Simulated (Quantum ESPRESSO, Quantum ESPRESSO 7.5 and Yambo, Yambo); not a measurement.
## Quasiparticle gap of InSe (GaSe-type monolayer) in Yambo

Aim: the G0W0 gap of InSe (GaSe-type monolayer) on PBE, step by step.

Method: PBE and many-body steps on it, plane waves, in Quantum ESPRESSO 7.5 and Yambo 5.3.0.

**The experiments to reproduce.**

- Gap 2.84 ± 0.05 eV: optical, A exciton (c-v at Gamma) from PL; photoluminescence; 300 K; monolayer (exfoliated monolayer) (“Indirect to direct gap crossover in two-dimensional InSe revealed by ARPES”, 2019, arxiv:1901.06943).

### 1. Starting point

The cell holds 4 atoms: 2 In and 2 Se. Its edges and angles: a = 4.086 Å, b = 4.086 Å, c = 19.000 Å, α = 90.0°, β = 90.0°, γ = 120.0°. Vacuum lies along c.

The structure was relaxed with PBE. The runs that relaxed it are not among those shown.

### 2. Ground state

This step: Quantum ESPRESSO 7.5; DFT, PBE, plane waves, norm-conserving pseudopotentials.

The ground-state density comes first.

pw.in reads:

```
&control
  calculation = 'scf'
  prefix = 'x'
  outdir = 'o'
  pseudo_dir = 'pseudo'
/
&system
  ibrav = 0
  nat = 4
  ntyp = 2
  ecutwfc = 104.0
  nbnd = 51
  force_symmorphic = .true.
/
&electrons
  conv_thr = 1e-10
  electron_maxstep = 80
  mixing_beta = 0.5
/
ATOMIC_SPECIES
  In 114.82 In.upf
  Se 78.971 Se.upf
CELL_PARAMETERS angstrom
  4.0864135030 0.0000000002 0.0000000000
  -2.0432067517 3.5389379039 0.0000000000
  0.0000000000 0.0000000000 19.0000000000
ATOMIC_POSITIONS crystal
  In 0.3333333333 0.6666666667 0.5743515702
  In 0.3333333333 0.6666666667 0.4256484298
  Se 0.6666666667 0.3333333333 0.6414181202
  Se 0.6666666667 0.3333333333 0.3585818798
K_POINTS automatic
  9 9 1 0 0 0
```

The run is started by

```
$ OMP_NUM_THREADS=1 mpirun -n 4 pw.x -nk 4 -in pw.in > pw.out
```

Output:

```text
Program PWSCF v.7.5 starts

     This program is part of the open-source Quantum ESPRESSO suite
     for quantum simulation of materials; please cite
         "P. Giannozzi et al., J. Phys.:Condens. Matter 21 395502 (2009);
         "P. Giannozzi et al., J. Phys.:Condens. Matter 29 465901 (2017);
         "P. Giannozzi et al., J. Chem. Phys. 152 154105 (2020);
     in publications or presentations arising from this work. More details at
     Message from routine setup:
     using ibrav=0 with symmetry is DISCOURAGED, use correct ibrav instead

     G-vector sticks info

     bravais-lattice index     =            0
     lattice parameter (alat)  =       7.7222  a.u.
     unit-cell volume          =    1854.2379 (a.u.)^3
     number of atoms/cell      =            4
     number of atomic types    =            2
     number of electrons       =        90.00
     number of Kohn-Sham states=           51
     kinetic-energy cutoff     =     104.0000  Ry
     charge density cutoff     =     416.0000  Ry
     scf convergence threshold =      1.0E-10
     mixing beta               =       0.5000
     number of iterations used =            8  plain     mixing
     Exchange-correlation= PBE
                           (   1   4   3   4   0   0   0)

     celldm(1)=   7.722202  celldm(2)=   0.000000  celldm(3)=   0.000000
     celldm(4)=   0.000000  celldm(5)=   0.000000  celldm(6)=   0.000000

     crystal axes: (cart. coord. in units of alat)
               a(1) = (   1.000000   0.000000   0.000000 )
               a(2) = (  -0.500000   0.866025   0.000000 )
               a(3) = (   0.000000   0.000000   4.649554 )

     reciprocal axes: (cart. coord. in units 2 pi/alat)
               b(1) = (  1.000000  0.577350 -0.000000 )
               b(2) = ( -0.000000  1.154701  0.000000 )
               b(3) = (  0.000000 -0.000000  0.215074 )
     Pseudo is Norm-conserving + core correction, Zval = 21.0
     Generated using ONCVPSP code by D. R. Hamann
     Using radial grid of 1964 points,  6 beta functions with:
     Pseudo is Norm-conserving + core correction, Zval = 24.0
     Generated using ONCVPSP code by D. R. Hamann
     Using radial grid of 1214 points,  6 beta functions with:
     In               21.00   114.82000     In( 1.00)
     Se               24.00    78.97100     Se( 1.00)

     12 Sym. Ops. (no inversion) found

   Cartesian axes

     site n.     atom                  positions (alat units)
         1        In     tau(   1) = (  -0.0000000   0.5773503   2.6704786  )
         2        In     tau(   2) = (  -0.0000000   0.5773503   1.9790753  )
         3        Se     tau(   3) = (   0.5000000   0.2886751   2.9823081  )
         4        Se     tau(   4) = (   0.5000000   0.2886751   1.6672458  )

     number of k points=    12
                       cart. coord. in units 2pi/alat
        k(    1) = (   0.0000000   0.0000000   0.0000000), wk =   0.0246914
        k(    2) = (  -0.0000000   0.1283001   0.0000000), wk =   0.1481481
        k(    3) = (  -0.0000000   0.2566001   0.0000000), wk =   0.1481481
        k(    4) = (  -0.0000000   0.3849002   0.0000000), wk =   0.1481481
        k(    5) = (  -0.0000000   0.5132002   0.0000000), wk =   0.1481481
        k(    6) = (   0.1111111   0.1924501   0.0000000), wk =   0.1481481
        k(    7) = (   0.1111111   0.3207501   0.0000000), wk =   0.2962963
        k(    8) = (   0.1111111   0.4490502   0.0000000), wk =   0.2962963
        k(    9) = (   0.1111111   0.5773503   0.0000000), wk =   0.1481481
        k(   10) = (   0.2222222   0.3849002   0.0000000), wk =   0.1481481
        k(   11) = (   0.2222222   0.5132002   0.0000000), wk =   0.2962963
        k(   12) = (   0.3333333   0.5773503   0.0000000), wk =   0.0493827

     Dense  grid:   265655 G-vectors     FFT dimensions: (  54,  54, 240)

     Initial potential from superposition of free atoms

     starting charge      89.9921, renormalised to      90.0000
     Starting wfcs are   52 randomized atomic wfcs

     per-process dynamical memory:   255.3 Mb

     Self-consistent Calculation

     iteration #  1     ecut=   104.00 Ry     beta= 0.50

     Threshold (ethr) on eigenvalues was too large:
     Diagonalizing with lowered threshold

     total energy              =   -2150.93638838 Ry
     estimated scf accuracy    <       0.14795347 Ry

     iteration #  2     ecut=   104.00 Ry     beta= 0.50

     total energy              =   -2150.94886502 Ry
     estimated scf accuracy    <       0.15606675 Ry

     iteration #  3     ecut=   104.00 Ry     beta= 0.50

     total energy              =   -2150.98031422 Ry
     estimated scf accuracy    <       0.01340369 Ry

     iteration #  4     ecut=   104.00 Ry     beta= 0.50

     total energy              =   -2150.98188023 Ry
     estimated scf accuracy    <       0.00077659 Ry

     iteration #  5     ecut=   104.00 Ry     beta= 0.50

     total energy              =   -2150.98193753 Ry
     estimated scf accuracy    <       0.00005752 Ry

     iteration #  6     ecut=   104.00 Ry     beta= 0.50

     total energy              =   -2150.98194756 Ry
     estimated scf accuracy    <       0.00000215 Ry

     iteration #  7     ecut=   104.00 Ry     beta= 0.50

     total energy              =   -2150.98194792 Ry
     estimated scf accuracy    <       0.00000021 Ry

     iteration #  8     ecut=   104.00 Ry     beta= 0.50

     total energy              =   -2150.98194798 Ry
     estimated scf accuracy    <       0.00000003 Ry

     iteration #  9     ecut=   104.00 Ry     beta= 0.50

     total energy              =   -2150.98194799 Ry
     estimated scf accuracy    <          5.9E-10 Ry

     iteration # 10     ecut=   104.00 Ry     beta= 0.50

     total energy              =   -2150.98194799 Ry
     estimated scf accuracy    <          1.5E-10 Ry

     iteration # 11     ecut=   104.00 Ry     beta= 0.50

     End of self-consistent calculation

          k = 0.0000 0.0000 0.0000 ( 33249 PWs)   bands (ev):

  -206.9629-206.9629-146.4546-146.4546-146.4546-146.4546-146.4105-146.4105
  -114.6401-114.6389 -73.1248 -73.1248 -73.1233 -73.1233 -73.0993 -73.0793
   -46.6363 -46.6363 -46.6363 -46.6363 -46.5932 -46.5932 -46.5932 -46.5932
   -46.5782 -46.5782 -13.9529 -13.7801 -13.7801 -13.7034 -13.7034 -13.6967
   -13.6967 -13.5358 -13.5358 -13.5017 -12.3650 -12.2465  -5.1565  -2.9102
    -0.4892  -0.4892  -0.4170  -0.4170   0.0361   1.5007   2.7161   4.9789
     4.9789   5.1769   5.5652

          k =-0.0000 0.1283 0.0000 ( 33293 PWs)   bands (ev):

  -206.9629-206.9629-146.4546-146.4546-146.4546-146.4546-146.4105-146.4105
  -114.6401-114.6389 -73.1248 -73.1248 -73.1233 -73.1233 -73.0993 -73.0793
   -46.6363 -46.6363 -46.6362 -46.6362 -46.5932 -46.5932 -46.5932 -46.5932
   -46.5782 -46.5782 -13.9523 -13.8137 -13.7786 -13.7423 -13.6995 -13.6960
   -13.6913 -13.5583 -13.5367 -13.4691 -12.2547 -12.1419  -5.1057  -2.9704
    -1.1123  -0.9905  -0.6299  -0.5416   0.0998   2.0601   3.2814   4.3959
     5.0971   5.3414   5.5179

          k =-0.0000 0.2566 0.0000 ( 33232 PWs)   bands (ev):

  -206.9629-206.9629-146.4546-146.4546-146.4546-146.4546-146.4105-146.4105
  -114.6401-114.6389 -73.1249 -73.1248 -73.1234 -73.1233 -73.0993 -73.0793
   -46.6363 -46.6363 -46.6362 -46.6362 -46.5932 -46.5932 -46.5932 -46.5932
   -46.5782 -46.5782 -13.9614 -13.8748 -13.8247 -13.7768 -13.7064 -13.6772
   -13.6755 -13.5756 -13.5389 -13.4311 -11.9728 -11.8736  -5.0298  -3.3537
    -2.0314  -1.5631  -0.9495  -0.8280   0.0553   2.6164   3.1066   4.6306
     4.9761   5.2699   5.7302

          k =-0.0000 0.3849 0.0000 ( 33208 PWs)   bands (ev):

     [... further k-points ...]

     highest occupied, lowest unoccupied level (ev):     0.0998    1.5007

!    total energy              =   -2150.98194799 Ry
     estimated scf accuracy    <          4.5E-11 Ry

     The total energy is the sum of the following terms:
     one-electron contribution =   -6038.73016015 Ry
     hartree contribution      =    2942.08705991 Ry
     xc contribution           =    -227.59354108 Ry
     ewald contribution        =    1173.25469333 Ry

     convergence has been achieved in  11 iterations

     XML data file, charge density, pseudopotentials, collected wavefunctions

=------------------------------------------------------------------------------=
   JOB DONE.
=------------------------------------------------------------------------------=
```

The job ended after 2 min (4 MPI ranks of Intel Xeon 6975P-C (Granite Rapids), shared host; peak memory 1.7 GiB; 7.1 min of CPU time).

This step gave:

* total energy: -29265.6003 eV
* gap: 1.401 eV
* k of the valence top: 0, 0.1111, 0
* k of the conduction bottom: 0, 0, 0
* least direct gap: 1.465 eV

The gap is indirect, with the least direct gap 0.06 eV higher.

### 3. Bands along the symmetry lines

The cheap functional maps the bands first; the places of the edges decide which points the dearer methods must see.

pw.in reads:

```
&control
  calculation = 'bands'
  prefix = 'x'
  outdir = 'o'
  pseudo_dir = 'pseudo'
/
&system
  ibrav = 0
  nat = 4
  ntyp = 2
  ecutwfc = 104.0
  nbnd = 51
  force_symmorphic = .true.
/
&electrons
  conv_thr = 1e-9
  electron_maxstep = 80
  diago_full_acc = .true.
  diago_thr_init = 5e-6
/
ATOMIC_SPECIES
  In 114.82 In.upf
  Se 78.971 Se.upf
CELL_PARAMETERS angstrom
  4.0864135030 0.0000000002 0.0000000000
  -2.0432067517 3.5389379039 0.0000000000
  0.0000000000 0.0000000000 19.0000000000
ATOMIC_POSITIONS crystal
  In 0.3333333333 0.6666666667 0.5743515702
  In 0.3333333333 0.6666666667 0.4256484298
  Se 0.6666666667 0.3333333333 0.6414181202
  Se 0.6666666667 0.3333333333 0.3585818798
K_POINTS crystal
  25
  0.00000000 0.00000000 0.00000000 1
  0.06250000 0.00000000 0.00000000 1
  0.12500000 0.00000000 0.00000000 1
  0.18750000 0.00000000 0.00000000 1
  0.25000000 0.00000000 0.00000000 1
  0.31250000 0.00000000 0.00000000 1
  0.37500000 0.00000000 0.00000000 1
  0.43750000 0.00000000 0.00000000 1
  0.50000000 0.00000000 0.00000000 1
  0.47916667 0.04166667 0.00000000 1
  0.45833333 0.08333333 0.00000000 1
  0.43750000 0.12500000 0.00000000 1
  0.41666666 0.16666666 0.00000000 1
  0.39583333 0.20833333 0.00000000 1
  0.37500000 0.25000000 0.00000000 1
  0.35416666 0.29166666 0.00000000 1
  0.33333333 0.33333333 0.00000000 1
  0.29166666 0.29166666 0.00000000 1
  0.25000000 0.25000000 0.00000000 1
  0.20833333 0.20833333 0.00000000 1
  0.16666666 0.16666666 0.00000000 1
  0.12500000 0.12500000 0.00000000 1
  0.08333333 0.08333333 0.00000000 1
  0.04166667 0.04166667 0.00000000 1
  0.00000000 0.00000000 0.00000000 1
```

Output:

```text
[banner, memory and clock lines left out]
Program PWSCF v.7.5 starts

     Atomic positions and unit cell read from directory:
     o/x.save/

     Message from routine setup:
     using ibrav=0 with symmetry is DISCOURAGED, use correct ibrav instead

     G-vector sticks info

     bravais-lattice index     =            0
     lattice parameter (alat)  =       7.7222  a.u.
     unit-cell volume          =    1854.2379 (a.u.)^3
     number of atoms/cell      =            4
     number of atomic types    =            2
     number of electrons       =        90.00
     number of Kohn-Sham states=           51
     kinetic-energy cutoff     =     104.0000  Ry
     charge density cutoff     =     416.0000  Ry
     Exchange-correlation= PBE
                           (   1   4   3   4   0   0   0)

     celldm(1)=   7.722202  celldm(2)=   0.000000  celldm(3)=   0.000000
     celldm(4)=   0.000000  celldm(5)=   0.000000  celldm(6)=   0.000000

     crystal axes: (cart. coord. in units of alat)
               a(1) = (   1.000000   0.000000   0.000000 )
               a(2) = (  -0.500000   0.866025   0.000000 )
               a(3) = (   0.000000   0.000000   4.649554 )

     reciprocal axes: (cart. coord. in units 2 pi/alat)
               b(1) = (  1.000000  0.577350 -0.000000 )
               b(2) = ( -0.000000  1.154701  0.000000 )
               b(3) = (  0.000000 -0.000000  0.215074 )
     Pseudo is Norm-conserving + core correction, Zval = 21.0
     Generated using ONCVPSP code by D. R. Hamann
     Using radial grid of 1964 points,  6 beta functions with:
     Pseudo is Norm-conserving + core correction, Zval = 24.0
     Generated using ONCVPSP code by D. R. Hamann
     Using radial grid of 1214 points,  6 beta functions with:
     In               21.00   114.82000     In( 1.00)
     Se               24.00    78.97100     Se( 1.00)

     12 Sym. Ops. (no inversion) found

   Cartesian axes

     site n.     atom                  positions (alat units)
         1        In     tau(   1) = (  -0.0000000   0.5773503   2.6704786  )
         2        In     tau(   2) = (  -0.0000000   0.5773503   1.9790753  )
         3        Se     tau(   3) = (   0.5000000   0.2886751   2.9823081  )
         4        Se     tau(   4) = (   0.5000000   0.2886751   1.6672458  )

     number of k points=    25
                       cart. coord. in units 2pi/alat
        k(    1) = (   0.0000000   0.0000000   0.0000000), wk =   0.0800000
        k(    2) = (   0.0625000   0.0360844   0.0000000), wk =   0.0800000
        k(    3) = (   0.1250000   0.0721688   0.0000000), wk =   0.0800000
[...]
[... 13 further rows ...]
        k(   24) = (   0.0416667   0.0721688   0.0000000), wk =   0.0800000
        k(   25) = (   0.0000000   0.0000000   0.0000000), wk =   0.0800000

     Dense  grid:   265655 G-vectors     FFT dimensions: (  54,  54, 240)

     The potential is recalculated from file :
     o/x.save/charge-density

     Starting wfcs are   52 randomized atomic wfcs

     Band Structure Calculation

     End of band structure calculation

          k = 0.0000 0.0000 0.0000 ( 33249 PWs)   bands (ev):

  -206.9629-206.9629-146.4546-146.4546-146.4546-146.4546-146.4105-146.4105
  -114.6401-114.6388 -73.1248 -73.1248 -73.1232 -73.1232 -73.0993 -73.0792
   -46.6363 -46.6363 -46.6363 -46.6363 -46.5932 -46.5932 -46.5932 -46.5932
   -46.5782 -46.5782 -13.9528 -13.7800 -13.7800 -13.7034 -13.7034 -13.6966
   -13.6966 -13.5358 -13.5358 -13.5016 -12.3650 -12.2465  -5.1564  -2.9101
[...]
4.9790   5.1768   5.5651

          k = 0.0625 0.0361 0.0000 ( 33295 PWs)   bands (ev):

  -206.9629-206.9629-146.4546-146.4546-146.4546-146.4546-146.4105-146.4105
  -114.6401-114.6388 -73.1248 -73.1248 -73.1233 -73.1233 -73.0993 -73.0792
[...]
5.0208   5.2422   5.5782

          k = 0.1250 0.0722 0.0000 ( 33277 PWs)   bands (ev):

  -206.9629-206.9629-146.4546-146.4546-146.4546-146.4546-146.4105-146.4105
  -114.6401-114.6388 -73.1248 -73.1248 -73.1233 -73.1233 -73.0993 -73.0792
[...]
5.1222   5.3775   5.4658

[...]
k = 0.0417 0.0722 0.0000 ( 33297 PWs)   bands (ev):

  -206.9629-206.9629-146.4546-146.4546-146.4546-146.4546-146.4105-146.4105
  -114.6401-114.6388 -73.1248 -73.1248 -73.1233 -73.1233 -73.0993 -73.0792
[...]
5.0332   5.2594   5.5784

          k = 0.0000 0.0000 0.0000 ( 33249 PWs)   bands (ev):

  -206.9629-206.9629-146.4546-146.4546-146.4546-146.4546-146.4105-146.4105
  -114.6401-114.6388 -73.1248 -73.1248 -73.1232 -73.1232 -73.0993 -73.0792
[...]
-13.6966 -13.5358 -13.5358 -13.5016 -12.3650 -12.2465  -5.1564  -2.9101
    -0.4892  -0.4892  -0.4170  -0.4170   0.0362   1.5007   2.7161   4.9789
     4.9790   5.1768   5.5651

     XML data file, pseudopotentials, collected wavefunctions
```

It took 61 s on 4 MPI ranks; peak memory 1.3 GiB; 3.6 min of CPU time.

This step gave:

- gap: 1.393 eV
- k of the valence top: 0.0833, 0.0833, 0
- k of the conduction bottom: 0, 0, 0
- least direct gap: 1.465 eV

The gap is 1.393 eV, −0.008 eV from the run before at this level.

Electronic bands along the path, in eV, zero at the top of the highest filled band:

```csv
point,band 42,band 43,band 44,band 45,band 46,band 47,band 48,band 49
Γ,-0.60,-0.52,-0.52,-0.07,1.39,2.61,4.87,4.87
halfway,-1.72,-1.14,-1.01,-0.10,2.54,2.82,4.65,4.75
M,-1.59,-1.54,-1.42,-0.92,2.16,2.27,4.16,4.45
halfway,-2.20,-1.89,-1.35,-0.93,2.66,2.66,4.27,4.79
K,-2.74,-1.72,-1.28,-1.08,2.59,2.94,4.01,5.05
halfway,-1.65,-1.64,-1.44,-0.15,2.84,3.26,4.21,5.04
Γ,-0.60,-0.52,-0.52,-0.07,1.39,2.61,4.87,4.87
```

(Continued in part 2 of 3.)

[Paths, hosts, dates, memory and timing lines, banners, echoed tables and standing remarks are left out of the program output.]

[Logs are printed without paths, hosts, clocks, repeated set-up lines and the standing remarks that a program may print on its own settings, such as how far it seeks lower states.]

[Runs of the session that timed out or met a known fault of the program may be left out.]

[Hosts, paths, dates, database ids (printed as entryN), source tags and the programs' standing remarks are cut or masked in the printed files.]
